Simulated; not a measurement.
## The antisite Cd_S in CdS (P6_3mc) at charge +2

Wanted: the geometry of Cd_S at charge +2 in CdS (P6_3mc), and the states that it brings. We take a cell of 72 host atoms with 1 S taken out and 1 Cd put in.

Program: an electronic-structure code. Level of theory: plane-wave PAW DFT, r2SCAN; relaxation and single points of a defect supercell at fixed charge in a uniform background. Results are calculated unless marked as measured.

### Step 1. The starting structure

The cell holds 72 atoms: 37 Cd and 35 S. Its edges and angles: a = 12.492 Å, b = 12.492 Å, c = 13.535 Å, α = 90.0°, β = 90.0°, γ = 120.0°. It derives from CdS (space group P6_3mc). Nearest the centre at fractional (0.556, 0.444, 0.438): Cd35 at 0.00 Å, Cd30 at 2.54 Å, Cd62 at 2.54 Å, Cd38 at 2.54 Å, Cd33 at 2.55 Å, S32 at 4.15 Å, S28 at 4.15 Å, S64 at 4.15 Å. The cell carries charge +2.

The host's dielectric constants go in as inputs: (6.29, 6.29, 6.38) for the electrons alone, (9.82, 9.82, 10.49) with the ions, computed on the host (DFPT, PBEsol, on the r2SCAN cell), and a cell off the functional's own equilibrium shifts the ionic part.

The cell's shortest repeat is 12.5 Å.

### Step 2. Relaxing the atoms, r2SCAN

Random displacements of about 0.05 Å break the site symmetry at the start, so that the relaxation can reach a distorted minimum if there is one. Forces are taken at one point at (¼, ¼, ¼). The cell holds 2 electrons fewer than the neutral one, with a uniform background that keeps it neutral on the whole.

qp2.relax/input.yaml

```yaml
crystal:
  lattice:
    - [12.49167814, -9.0e-08, 0.0]
    - [-6.245839, 10.81811065, 0.0]
    - [0.0, 0.0, 13.53501593]
  atoms:
    - { symbol: Cd, position: [0.22222222, 0.11111111, 0.25005261] }
    - { symbol: Cd, position: [0.11111111, 0.22222222, 5.261e-05] }
    - { symbol: S, position: [0.22222222, 0.11111111, 0.43844739] }
    - { symbol: S, position: [0.11111111, 0.22222222, 0.18844739] }
    - { symbol: Cd, position: [0.22222222, 0.11111111, 0.75005261] }
    - { symbol: Cd, position: [0.11111111, 0.22222222, 0.50005261] }
    - { symbol: S, position: [0.22222222, 0.11111111, 0.93844739] }
    - { symbol: S, position: [0.11111111, 0.22222222, 0.68844739] }
    - { symbol: Cd, position: [0.22222222, 0.44444444, 0.25005261] }
    - { symbol: Cd, position: [0.11111111, 0.55555556, 5.261e-05] }
    - { symbol: S, position: [0.22222222, 0.44444444, 0.43844739] }
    - { symbol: S, position: [0.11111111, 0.55555556, 0.18844739] }
    - { symbol: Cd, position: [0.22222222, 0.44444444, 0.75005261] }
    - { symbol: Cd, position: [0.11111111, 0.55555556, 0.50005261] }
    - { symbol: S, position: [0.22222222, 0.44444444, 0.93844739] }
    - { symbol: S, position: [0.11111111, 0.55555556, 0.68844739] }
    - { symbol: Cd, position: [0.22222222, 0.77777778, 0.25005261] }
    - { symbol: Cd, position: [0.11111111, 0.88888889, 5.261e-05] }
    - { symbol: S, position: [0.22222222, 0.77777778, 0.43844739] }
    - { symbol: S, position: [0.11111111, 0.88888889, 0.18844739] }
    - { symbol: Cd, position: [0.22222222, 0.77777778, 0.75005261] }
    - { symbol: Cd, position: [0.11111111, 0.88888889, 0.50005261] }
    - { symbol: S, position: [0.22222222, 0.77777778, 0.93844739] }
    - { symbol: S, position: [0.11111111, 0.88888889, 0.68844739] }
    - { symbol: Cd, position: [0.55555556, 0.11111111, 0.25005261] }
    - { symbol: Cd, position: [0.44444444, 0.22222222, 5.261e-05] }
    - { symbol: S, position: [0.55555556, 0.11111111, 0.43844739] }
    - { symbol: S, position: [0.44444444, 0.22222222, 0.18844739] }
    - { symbol: Cd, position: [0.55555556, 0.11111111, 0.75005261] }
    - { symbol: Cd, position: [0.44444444, 0.22222222, 0.50005261] }
    - { symbol: S, position: [0.55555556, 0.11111111, 0.93844739] }
    - { symbol: S, position: [0.44444444, 0.22222222, 0.68844739] }
    - { symbol: Cd, position: [0.55555556, 0.44444444, 0.25005261] }
    - { symbol: Cd, position: [0.44444444, 0.55555556, 5.261e-05] }
    - { symbol: Cd, position: [0.55555556, 0.44444444, 0.43844739] }
    - { symbol: S, position: [0.44444444, 0.55555556, 0.18844739] }
    - { symbol: Cd, position: [0.55555556, 0.44444444, 0.75005261] }
    - { symbol: Cd, position: [0.44444444, 0.55555556, 0.50005261] }
    - { symbol: S, position: [0.55555556, 0.44444444, 0.93844739] }
    - { symbol: S, position: [0.44444444, 0.55555556, 0.68844739] }
    - { symbol: Cd, position: [0.55555556, 0.77777778, 0.25005261] }
    - { symbol: Cd, position: [0.44444444, 0.88888889, 5.261e-05] }
    - { symbol: S, position: [0.55555556, 0.77777778, 0.43844739] }
    - { symbol: S, position: [0.44444444, 0.88888889, 0.18844739] }
    - { symbol: Cd, position: [0.55555556, 0.77777778, 0.75005261] }
    - { symbol: Cd, position: [0.44444444, 0.88888889, 0.50005261] }
    - { symbol: S, position: [0.55555556, 0.77777778, 0.93844739] }
    - { symbol: S, position: [0.44444444, 0.88888889, 0.68844739] }
    - { symbol: Cd, position: [0.88888889, 0.11111111, 0.25005261] }
    - { symbol: Cd, position: [0.77777778, 0.22222222, 5.261e-05] }
    - { symbol: S, position: [0.88888889, 0.11111111, 0.43844739] }
    - { symbol: S, position: [0.77777778, 0.22222222, 0.18844739] }
    - { symbol: Cd, position: [0.88888889, 0.11111111, 0.75005261] }
    - { symbol: Cd, position: [0.77777778, 0.22222222, 0.50005261] }
    - { symbol: S, position: [0.88888889, 0.11111111, 0.93844739] }
    - { symbol: S, position: [0.77777778, 0.22222222, 0.68844739] }
    - { symbol: Cd, position: [0.88888889, 0.44444444, 0.25005261] }
    - { symbol: Cd, position: [0.77777778, 0.55555556, 5.261e-05] }
    - { symbol: S, position: [0.88888889, 0.44444444, 0.43844739] }
    - { symbol: S, position: [0.77777778, 0.55555556, 0.18844739] }
    - { symbol: Cd, position: [0.88888889, 0.44444444, 0.75005261] }
    - { symbol: Cd, position: [0.77777778, 0.55555556, 0.50005261] }
    - { symbol: S, position: [0.88888889, 0.44444444, 0.93844739] }
    - { symbol: S, position: [0.77777778, 0.55555556, 0.68844739] }
    - { symbol: Cd, position: [0.88888889, 0.77777778, 0.25005261] }
    - { symbol: Cd, position: [0.77777778, 0.88888889, 5.261e-05] }
    - { symbol: S, position: [0.88888889, 0.77777778, 0.43844739] }
    - { symbol: S, position: [0.77777778, 0.88888889, 0.18844739] }
    - { symbol: Cd, position: [0.88888889, 0.77777778, 0.75005261] }
    - { symbol: Cd, position: [0.77777778, 0.88888889, 0.50005261] }
    - { symbol: S, position: [0.88888889, 0.77777778, 0.93844739] }
    - { symbol: S, position: [0.77777778, 0.88888889, 0.68844739] }
  host:
    repeats: [3, 3, 2]
    atoms:
      - { symbol: Cd, position: [0.66666667, 0.33333333, 0.50010522] }
      - { symbol: Cd, position: [0.33333333, 0.66666667, 0.00010522] }
      - { symbol: S, position: [0.66666667, 0.33333333, 0.87689478] }
      - { symbol: S, position: [0.33333333, 0.66666667, 0.37689478] }
total_charge: 2
basis:
  ecutwfc: 500
  xc_grid: 2
hamiltonian:
  xc: r2scan
  pseudopotentials: { kind: paw, paw: { folder: soft_1 } }
kpoints:
  mp_grid: { grid: [1, 1, 1], shift: [0.25, 0.25, 0.25] }
scf:
  occupations: { method: fixed }
  max_iter: 80
output:
  forces: true
  charged_corrections:
    epsilon: [6.29, 6.29, 6.38]
    static_epsilon: [9.82, 9.82, 10.49]
    defect_position: [0.555556, 0.444444, 0.438447]
relax:
  f_tol: 0.02
  max_steps: 80
  random_displacement: { amplitude: 0.05, seed: 1502 }
checkpoint:
  write: "../qp2.relax.run"
  compress: false
  write_wavefunctions: true
  write_every: 100000
```

Launch:

```
> dft run input.yaml --threads 32 --pin off --max-ram 56524MiB --backend cuda --events-out ev --progress --plain --runs-dir out --max-vram 78GiB
```

The log of the run:

```text
Engine: dft, aarch64-unknown-linux-gnu
[...]
Pseudopotential: Cd, paw, valence charge 20, recommended cutoff 500 eV (meta_gga), soft_1/Cd.paw
Pseudopotential: S, paw, valence charge 6, recommended cutoff 500 eV (meta_gga), soft_1/S.paw
Functional definition: r2SCAN
[...]
Crystal: 72 atoms, lattice volume = 1829.073 Å³
Basis set: ecut = 500 eV, 46549 PW (Γ), exchange–correlation on 192×192×200 points (8 copies of the dense FFT grid, shifted against one another)
Bands: 569, of which v1, the nominal top of the filled ones, is band 474 counted from 1 (473 counted from 0)
[...]
k-points: 1
[...]
Functional: x = r2scan, c = r2scan; τ floored in thin density (d = 2e-4 eV/Å³)
[...]
SCF iter   2: F=—  HF=-337695.928053 eV  |F-HF|=—  |Δ(HF+E_count)|=    2.53e0  Δρ=1.58e-2  dr2=3.74e0  dr2_τ=4.03e-1  ethr=2.03e-3  ⟨swp⟩=3.0  Hψ=773  notcnv=0  defer=93
[...]
SCF 1 converged in 8 iterations: F = -337696.835559 eV  dr2 = 2.47e-6
[...]
relax step   1: F+E_penalty+E_count = -337696.83555944 eV  Δ(F+E_penalty+E_count) = +0.000e0 eV  max|allowed force component| = 2.846e0 eV/Å  Δτ_max = 0.0000 Å  (8 SCF iters, dr2 threshold 1.00e-5 eV, [...]
[...]
SCF iter   2: F=—  HF=-337698.629185 eV  |F-HF|=—  |Δ(HF+E_count)|=    3.42e0  Δρ=2.20e-3  dr2=3.85e-2  dr2_τ=1.53e-2  ethr=8.91e-5  ⟨swp⟩=5.0  Hψ=1252  notcnv=0  defer=93
[...]
SCF iter   6: F=-337698.655981 eV  HF=-337698.655982 eV  |F-HF|=6.09e-7  |Δ(HF+E_count)|=   2.22e-5  Δρ=3.00e-5  dr2=2.00e-5  dr2_τ=4.27e-7  ethr=1.05e-8  ⟨swp⟩=3.0  Hψ=2013  notcnv=0
[...]
relax step   7: F+E_penalty+E_count = -337699.53838541 eV  Δ(F+E_penalty+E_count) = -1.068e-3 eV  max|allowed force component| = 7.611e-3 eV/Å  Δτ_max = 0.0295 Å  (7 SCF iters, accepted)
[...]
SCF 8 converged in 2 iterations: F = -337699.538385 eV  dr2 = 1.88e-8
[...]
SCF converged after 2 iterations
[...]
```

Elapsed: 12 s, on 1 × NVIDIA GB200 with 32 threads of Arm Neoverse V2, shared host; peak memory 2.8 GiB; 31 s of CPU time.

The steps of the relaxation:

| step | energy less that of the first step (eV) | largest force component (eV/Å) |
| --- | --- | --- |
| 1 | 0.0000 | 2.8460 |
| 2 | -1.8204 | 1.1908 |
| 3 | -2.5328 | 0.4302 |
| 4 | -2.6828 | 0.1250 |
| 5 | -2.7018 | 0.0239 |
| 6 | -2.7009 | 0.0509 |
| 7 | -2.7028 | 0.0076 |

Relaxation step 6 was tried and not accepted.

The atoms that moved most (Å, from the sites as typed, ahead of the random displacement):

| atom | dx | dy | dz | length |
| --- | --- | --- | --- | --- |
| Cd33 | 0.006 | -0.005 | -0.756 | 0.756 |
| Cd62 | 0.393 | 0.237 | 0.205 | 0.503 |
| Cd30 | -0.009 | -0.457 | 0.203 | 0.501 |
| Cd38 | -0.366 | 0.213 | 0.184 | 0.462 |
| Cd35 | -0.002 | 0.001 | -0.191 | 0.191 |
| Cd34 | -0.069 | 0.039 | -0.061 | 0.101 |
| Cd26 | -0.012 | -0.062 | -0.062 | 0.088 |
| S39 | -0.006 | 0.004 | 0.087 | 0.087 |

The largest force component ends at 0.0076 eV/Å, within the tolerance of 0.02 eV/Å. The energy fell by 2.70 eV, counted from the randomly displaced start.

Neighbours of Cd35 at the end:

| atom | distance (Å) |
| --- | --- |
| Cd38 | 3.073 |
| Cd30 | 3.114 |
| Cd33 | 3.115 |
| Cd62 | 3.117 |
| S36 | 4.042 |
| S60 | 4.045 |
| S28 | 4.048 |
| S59 | 4.166 |
| S27 | 4.168 |
| S43 | 4.169 |
| S11 | 4.169 |
| S3 | 4.178 |
| S67 | 4.178 |

### Step 3. Single point on the relaxed structure

The relaxed structure is kept and the sampling changed to a 2×2×2 shifted mesh. This run also reports how far each state near the gap is spread.

The sampling is now a 2×2×2 shifted mesh.

qp2.point/input.yaml

```yaml
crystal:
  checkpoint: "../qp2.relax.run"
  host: checkpoint
total_charge: 2
basis:
  ecutwfc: 500
  xc_grid: 2
hamiltonian:
  xc: r2scan
  pseudopotentials: { kind: paw, paw: { folder: soft_1 } }
kpoints:
  mp_grid: { grid: [2, 2, 2], shift: [0.5, 0.5, 0.5] }
scf:
  occupations: { method: fermi_dirac, width: 0.01 }
  max_iter: 80
output:
  forces: true
  eigenvalues: true
  charged_corrections:
    epsilon: [6.29, 6.29, 6.38]
    static_epsilon: [9.82, 9.82, 10.49]
    defect_position: [0.555556, 0.444444, 0.438447]
  eigenstates: { localisation: true }
  populations: true
checkpoint:
  read: "../qp2.relax.run"
  write: "../qp2.point.run"
  compress: false
  write_wavefunctions: false
  write_every: 100000
```

The log of the run:

```text
crystal.checkpoint: the structure is that of <dir>, a `relax` run, at its step 7: its result, under r2scan at a charge of 2 e; 72 atoms read, 0 with a starting moment; crystal.structure_sha256 for thi [...]
[...]
Crystal: 72 atoms, lattice volume = 1829.073 Å³
Basis set: ecut = 500 eV, 46549 PW (Γ), exchange–correlation on 192×192×200 points (8 copies of the dense FFT grid, shifted against one another)
Bands: 569, of which v1, the nominal top of the filled ones, is band 474 counted from 1 (473 counted from 0)
[...]
SCF iter   2: F=—  HF=-337698.851563 eV  |F-HF|=—  |Δ(HF+E_count)|=   1.87e-2  Δρ=4.15e-4  dr2=3.13e-3  dr2_τ=7.26e-5  ethr=1.44e-6  ⟨swp⟩=2.0  Hψ=2580  notcnv=0
[...]
SCF iter   6: F=—  HF=-337698.877559 eV  |F-HF|=—  |Δ(HF+E_count)|=   1.68e-7  Δρ=2.87e-6  dr2=1.81e-7  dr2_τ=1.04e-8  ethr=2.05e-10  ⟨swp⟩=2.2  Hψ=4060  notcnv=0
SCF iter   7: F=-337698.877559 eV  HF=-337698.877559 eV  |F-HF|=5.24e-9  |Δ(HF+E_count)|=   2.68e-9  Δρ=7.07e-7  dr2=1.70e-8  dr2_τ=5.70e-10  ethr=1.05e-11  ⟨swp⟩=8.2  Hψ=9948  notcnv=0
SCF 1 converged in 7 iterations: F = -337698.877559 eV  dr2 = 1.70e-8
[...]
SCF converged after 7 iterations
[...]
--- Löwdin populations: 72 sites ---
[...]
spilling = 0.006890 (of n_electrons = 948.000000)
[...]
```

Run time: 7.2 s. Hardware: 1 × NVIDIA GB200 with 32 threads; peak memory 4.3 GiB.

Under r2SCAN at a 2×2×2 shifted mesh the largest force component on this structure is 0.04 eV/Å.

States next to the filling edge at the first k-point, on the run's own zero (eigenstates.tsv). The participation number counts the atoms that a state is spread over, of 72; bands count from 0.

| spin | band | energy (eV) | occupation | participation | largest share on | share |
| --- | --- | --- | --- | --- | --- | --- |
| both | 468 | 5.954 | 2.00 | 41.6 | S72 | 0.05 |
| both | 469 | 6.016 | 2.00 | 42.3 | S15 | 0.06 |
| both | 470 | 6.030 | 2.00 | 40.1 | S31 | 0.06 |
| both | 471 | 6.057 | 2.00 | 38.1 | S12 | 0.04 |
| both | 472 | 6.185 | 2.00 | 44.3 | S55 | 0.04 |
| both | 473 | 6.239 | 2.00 | 39.8 | S23 | 0.05 |
| both | 474 | 8.628 | 0.00 | 10.3 | Cd35 | 0.24 |
| both | 475 | 8.839 | 0.00 | 8.2 | Cd35 | 0.28 |
| both | 476 | 8.877 | 0.00 | 8.4 | Cd35 | 0.29 |
| both | 477 | 9.303 | 0.00 | 49.0 | Cd35 | 0.07 |
| both | 478 | 9.782 | 0.00 | 48.2 | Cd37 | 0.06 |

Under r2SCAN at the first k-point of a 2×2×2 shifted mesh, the highest filled state is spread over 40 of 72 atoms, and the lowest empty one, 2.39 eV above it, is spread over 10 of 72 atoms.

From the caveats of place-levels on the r2SCAN run of this state at a 2×2×2 shifted mesh, each cut to its opening words:

- charge +2: it parts from the run at its places by a charge that spreads by about 3 Å along one vector (1.9 Å or more is wide), by its potential at epsilon [6.29, 6.29, [...]
- charge +2: its displacements don't fall off away from the defect: farther atoms stand 0.027 Å off the host's places

### Step 4. What came out

- charge: +2
- total moment: none, the run has no spin polarisation
- energy gained in the first finished relaxation of this state as set up: 2.70 eV, from the randomly displaced start
- largest displacement from the ideal sites: 0.76 Å
- neighbours of Cd35: Cd 3.07, Cd 3.11, Cd 3.12, Cd 3.12, S 4.04, S 4.04, S 4.05 Å
- move of Cd35 off its site: 0.19 Å
- highest filled state at the first k-point: spread over 40 of 72 atoms
- lowest empty state at the first k-point: 2.39 eV above it, spread over 10 of 72 atoms

**Reading.** At charge +2 the cell relaxes by 2.70 eV from its start (a figure that depends in part on that start) in its first finished relaxation; after the last one (r2SCAN) atoms stand up to 0.76 Å from the ideal sites; at the first k-point the highest filled state is spread over 40 of 72 atoms and the lowest empty one lies 2.39 eV above it. place-levels (r2SCAN) holds charge +2 at 0 μB, and puts (+2/+1) at 1.51 eV (no change of the lowest state) above the valence top, with a gap of 1.63 eV. The energy fell by 2.703 eV from the randomly displaced start; against the sites as typed, Cd33 ends farthest off, by 0.76 Å. Against a neutral run at the same places, place-levels reads the difference in charge as wide (2.96 Å where it is widest against the cell, wide from 1.87 Å); the carrier so read can be that of either run. Keep in mind: r2SCAN makes the gap too small and tends to spread out bound carriers; spin–orbit coupling, which can matter with heavy atoms, is left out.

[Logs are printed without paths, hosts, clocks, repeated set-up lines and the standing remarks that a program may print on its own settings, such as how far it seeks lower states.]

[Hosts, paths, dates, database ids (printed as entryN), source tags and the programs' standing remarks are cut or masked in the printed files.]

[A defect's name tells the site on which it was built; relaxed atoms can leave that site.]

[For some hosts the program warned that the k-mesh of the response run may be too coarse for force constants and the static dielectric constant; such warnings are not shown here.]
